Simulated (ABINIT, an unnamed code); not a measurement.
# Converging GW for AlN (P6_3/mmc) in ABINIT, part 2 of 2

Wanted: a converged G0W0 gap of AlN (P6_3/mmc), or an estimate of the limit.

ABINIT 10.8.3.22 (patched build); LDA and many-body steps on it, plane waves. Known limits of the many-body steps: not at the basis limit; coarse k mesh.

So far. Step 3 (Screening, 3×3×2 mesh, 16 bands, screening to 62.6 eV): Local fields lower ε∞ by 5 %. On a Γ-centred mesh this coarse the value itself is usually too large, while a short band sum pulls it down. Step 4 (16 bands, 62.6 eV): The gap on the mesh goes from 3.30 eV to 4.62 eV, a correction of +1.33 eV.

### 6. 34 bands, 114.3 eV

This step: G0W0 on LDA, plane waves, norm-conserving pseudopotentials.

run.abi reads:

```
acell 3*1.0 Angstrom
rprim 
  3.312115741816 -0.000000000004 0.000000000000
  -1.656057870905 2.868376372688 0.000000000000
  0.000000000000 0.000000000000 4.187563000000
ntypat 2
znucl 13 7
natom 4
typat 1 1 2 2
xred 
  0.333333333333 0.666666666667 0.750000000000
  0.666666666667 0.333333333333 0.250000000000
  0.333333333333 0.666666666667 0.250000000000
  0.666666666667 0.333333333333 0.750000000000
pp_dirpath "pseudos"
pseudos "Al.upf, N.upf"
ecut 36
ngkpt 3 3 2
nshiftk 1
shiftk 0 0 0
kptopt 1
chksymbreak 0
istwfk *1
occopt 1
irdwfk 1
optdriver 4
nband 34
gwcalctyp 0
ecutsigx 36
symsigma 1
nkptgw 1
kptgw 
  0.0000000000 0.0000000000 0.0000000000
bdgw 
  6 10
ecuteps 4.2
irdscr 1
ppmodel 1
indata_prefix "in"
outdata_prefix "out"
tmpdata_prefix "tmp"
```

On the command line:

```
> abinit run.abi > log
```

Numbers of over 12 decimals in the logs are rounded to 6 here.

Output:

```text
.Version 10.8.3.22 of ABINIT. v10.8.2 released Aug 2026.

 Symmetries : space group P6_3/m m c (#194); Bravais hP (primitive hexag.)
[... echo of the input left out ...]
== DATASET  1 ==================================================================
-   mpi_nproc: 1, omp_nthreads: -1 (-1 if OMP is not activated)

--- !DatasetInfo
iteration_state: {dtset: 1, }
dimensions: {natom: 4, nkpt: 6, mband: 34, nsppol: 1, nspinor: 1, nspden: 1, mpw: 2794, }
cutoff_energies: {ecut:  36.0, pawecutdg:  -1.0, }
electrons: {nelect:   1.60000000E+01, charge:   0.00000000E+00, occopt:   1.00000000E+00, tsmear:   1.00000000E-02, }

 SIGMA: Calculation of the GW corrections

 Based on a program developped by R.W. Godby, V. Olevano, G. Onida, and L. Reining.
 Incorporated in ABINIT by V. Olevano, G.-M. Rignanese, and M. Torrent.
.Using double precision arithmetic ; gwpc =  8

[... cell and pseudopotentials left out ...]
--------------------------------------------------------------------------------

 ==== K-mesh for the wavefunctions ====
 Number of points in the irreducible wedge :     6
[... list of points left out ...]
 Together with 24 symmetry operations and time-reversal symmetry
 yields    18 points in the full Brillouin Zone.

 ==== Q-mesh for screening function ====
 Number of points in the irreducible wedge :     6
[... list of points left out ...]
 Together with 24 symmetry operations and time-reversal symmetry
 yields    18 points in the full Brillouin Zone.

 vcoul_init : cutoff-mode = AUXILIARY_FUNCTION
 q-points for optical limit:   1
     1)      0.000010    0.000020    0.000030
 setmesh: FFT mesh size selected  =    36x   36x   48
          total number of points  =        62208

 Number of electrons calculated from density =   16.0000; Expected =   16.0000
[...]
number of q-points in IBZ                           6
 number of symmetry operations                      24
 number of k-points in BZ                           18
 number of q-points in BZ                           18
 number of frequencies for dSigma/dE                 9
 frequency step for dSigma/dE [eV]                0.25
 number of omega for Sigma on real axis              0
 max omega for Sigma on real axis  [eV]           0.00
 zcut for avoiding poles [eV]                     0.10

 EPSILON^-1 parameters (SCR file):
 dimension of the eps^-1 matrix on file            109
 dimension of the eps^-1 matrix used               109
 number of plane-waves for wavefunctions          2763
 number of bands                                    34
 number of q-points in IBZ                           6
 number of frequencies                               2
 number of real frequencies                          1
 number of imag frequencies                          1

 matrix elements of self-energy operator (all in [eV])

 Perturbative Calculation

--- !SelfEnergy_ee
iteration_state: {dtset: 1, }
kpoint     : [   0.000,    0.000,    0.000, ]
spin       : 1
KS_gap     :    3.298
QP_gap     :    4.402
Delta_QP_KS:    1.104
data: !SigmaeeData |
     Band     E0 <VxcDFT>   SigX SigC(E0)      Z dSigC/dE  Sig(E)    E-E0       E
        6   5.877 -16.550 -20.610   3.846   0.796  -0.257 -16.720  -0.171   5.706
        7   5.877 -16.550 -20.610   3.846   0.796  -0.257 -16.720  -0.171   5.706
        8   7.479 -17.371 -20.916   3.674   0.799  -0.251 -17.268   0.103   7.582
        9  10.777 -12.544  -7.617  -3.457   0.821  -0.217 -11.337   1.207  11.984
       10  11.740 -10.531  -5.315  -3.698   0.834  -0.200  -9.265   1.265  13.005

== END DATASET(S) ==============================================================
================================================================================

 -outvars: echo values of variables after computation  --------
           etotal      0.0000000000E+00
            nband          34
             nkpt           6
          spgroup         194
 [... the other variables as echoed above ...]

 Calculation completed.
```

Numbers from this step:

```yaml
g0w0_gap_on_the_points_computed: 4.402 eV
starting_gap_on_the_mesh: 3.298 eV
k_of_the_valence_top: 0, 0, 0
k_of_the_conduction_bottom: 0, 0, 0
z_at_the_valence_top: 0.799
z_at_the_conduction_bottom: 0.821
least_direct_g0w0_gap_on_the_computed_points: 4.402 eV
```

Against G0W0 in ABINIT (3×3×2 mesh, 16 bands, screening to 62.6 eV, Godby-Needs plasmon pole), the gap moves by −0.222 eV.

### 7. Screening, 3×3×2 mesh, 72 bands, screening to 176.9 eV

This step: RPA screening on LDA, plane waves, norm-conserving pseudopotentials.

Changes to run.abi since step 6:

```diff
@@ -25,15 +25,8 @@
 irdwfk 1
-optdriver 4
-nband 34
-gwcalctyp 0
-ecutsigx 36
-symsigma 1
-nkptgw 1
-kptgw 
-  0.0000000000 0.0000000000 0.0000000000
-bdgw 
-  6 10
-ecuteps 4.2
-irdscr 1
-ppmodel 1
+optdriver 3
+nband 72
+ecuteps 6.5
+inclvkb 2
+awtr 1
+symchi 1
 indata_prefix "in"
```

On the command line:

```
> abinit run.abi > log
```

Output:

```text
.Version 10.8.3.22 of ABINIT. v10.8.2 released Aug 2026.

 Symmetries : space group P6_3/m m c (#194); Bravais hP (primitive hexag.)
[... echo of the input left out ...]
== DATASET  1 ==================================================================
-   mpi_nproc: 1, omp_nthreads: -1 (-1 if OMP is not activated)

--- !DatasetInfo
iteration_state: {dtset: 1, }
dimensions: {natom: 4, nkpt: 6, mband: 72, nsppol: 1, nspinor: 1, nspden: 1, mpw: 2794, }
cutoff_energies: {ecut:  36.0, pawecutdg:  -1.0, }
[...]
--------------------------------------------------------------------------------
[... chi0 elements left out ...]
 For q-point:  0.000010 0.000020 0.000030
  dielectric constant =   4.8842
  dielectric constant without local fields =   5.3643

  Average fulfillment of the sum rule on Im[epsilon] for q-point    1 :     70.52  [%]
[... wings left out ...]
  q-point number  2        q = ( 0.333333, 0.000000, 0.000000) [r.l.u.]
--------------------------------------------------------------------------------
[... chi0 elements left out ...]
  Average fulfillment of the sum rule on Im[epsilon] for q-point    2 :     78.58  [%]

 [... 4 further q-points ...]
```

Numbers from this step:

```
ε∞ with local fields, on this mesh, along the program's q direction : 4.884
the same without local fields                                       : 5.364
plasma frequency                                                    : 23.55 eV
plane waves in the screening matrix                                 : 225
```

### 8. 72 bands, 176.9 eV

This step: G0W0 on LDA, plane waves, norm-conserving pseudopotentials.

Changes to run.abi since step 7:

```diff
@@ -25,8 +25,15 @@
 irdwfk 1
-optdriver 3
+optdriver 4
 nband 72
+gwcalctyp 0
+ecutsigx 36
+symsigma 1
+nkptgw 1
+kptgw 
+  0.0000000000 0.0000000000 0.0000000000
+bdgw 
+  6 10
 ecuteps 6.5
-inclvkb 2
-awtr 1
-symchi 1
+irdscr 1
+ppmodel 1
 indata_prefix "in"
```

On the command line:

```
> abinit run.abi > log
```

Output:

```text
.Version 10.8.3.22 of ABINIT. v10.8.2 released Aug 2026.

 Symmetries : space group P6_3/m m c (#194); Bravais hP (primitive hexag.)
[... echo of the input left out ...]
== DATASET  1 ==================================================================
-   mpi_nproc: 1, omp_nthreads: -1 (-1 if OMP is not activated)

--- !DatasetInfo
iteration_state: {dtset: 1, }
dimensions: {natom: 4, nkpt: 6, mband: 72, nsppol: 1, nspinor: 1, nspden: 1, mpw: 2794, }
cutoff_energies: {ecut:  36.0, pawecutdg:  -1.0, }
[...]
8   7.479 -17.371 -20.916   3.162   0.793  -0.261 -17.674  -0.303   7.175
        9  10.777 -12.544  -7.617  -3.817   0.817  -0.224 -11.637   0.907  11.683
       10  11.740 -10.531  -5.315  -4.084   0.830  -0.205  -9.591   0.939  12.679

== END DATASET(S) ==============================================================
================================================================================

 -outvars: echo values of variables after computation  --------
           etotal      0.0000000000E+00
            nband          72
             nkpt           6
          spgroup         194
 [... the other variables as echoed above ...]

 Calculation completed.
```

This step gave:

```yaml
g0w0_gap_on_the_points_computed: 4.508 eV
starting_gap_on_the_mesh: 3.298 eV
k_of_the_valence_top: 0, 0, 0
k_of_the_conduction_bottom: 0, 0, 0
least_direct_g0w0_gap_on_the_computed_points: 4.508 eV
```

Against G0W0 in ABINIT (3×3×2 mesh, 34 bands, screening to 114.3 eV, Godby-Needs plasmon pole), the gap moves by +0.106 eV.

### 9. The runs together

```csv
run,mesh,bands,screening cutoff (eV),DFT gap (eV),gap on the mesh (eV),direct (eV),ε∞ used
"16 bands, 62.6 eV",3×3×2,16,62.6,3.298,4.624,4.624,4.88
"34 bands, 114.3 eV",3×3×2,34,114.3,3.298,4.402,4.402,4.89
"72 bands, 176.9 eV",3×3×2,72,176.9,3.298,4.508,4.508,4.88
```

### 10. Outcome

```yaml
16_bands_62p6_ev: 4.624 eV
34_bands_114p3_ev: 4.402 eV
72_bands_176p9_ev: 4.508 eV
known_limits: not at the basis limit; coarse k mesh
```

From the first rung to the last the gap moves by −0.12 eV. The gap turns back along the series, so no limit is drawn from it. In the G0W0 runs levels were corrected at 1 k point alone, so a gap called «on the mesh» is the least over those, and an edge elsewhere would be missed. The 3×3×2 mesh is coarse for this cell, which bears on the long-range parts of exchange and screening.

[Paths, hosts, dates, memory and timing lines, banners, echoed tables and standing remarks are left out of the program output.]

[Logs are printed without paths, hosts, clocks, repeated set-up lines and the standing remarks that a program may print on its own settings, such as how far it seeks lower states.]

[Runs of the session that timed out or met a known fault of the program may be left out.]

[Hosts, paths, dates, database ids (printed as entryN), source tags and the programs' standing remarks are cut or masked in the printed files.]

[G0W0 gaps are taken among the corrected bands and points alone; a level outside them can change the order at an edge.]

[Where the unnamed code stands beside ABINIT at settings called matched, ABINIT's density can come from a denser mesh and the files from another edition; pairs whose starting gaps differed by over 0.03 eV were left out, so agreement reads better than it is.]
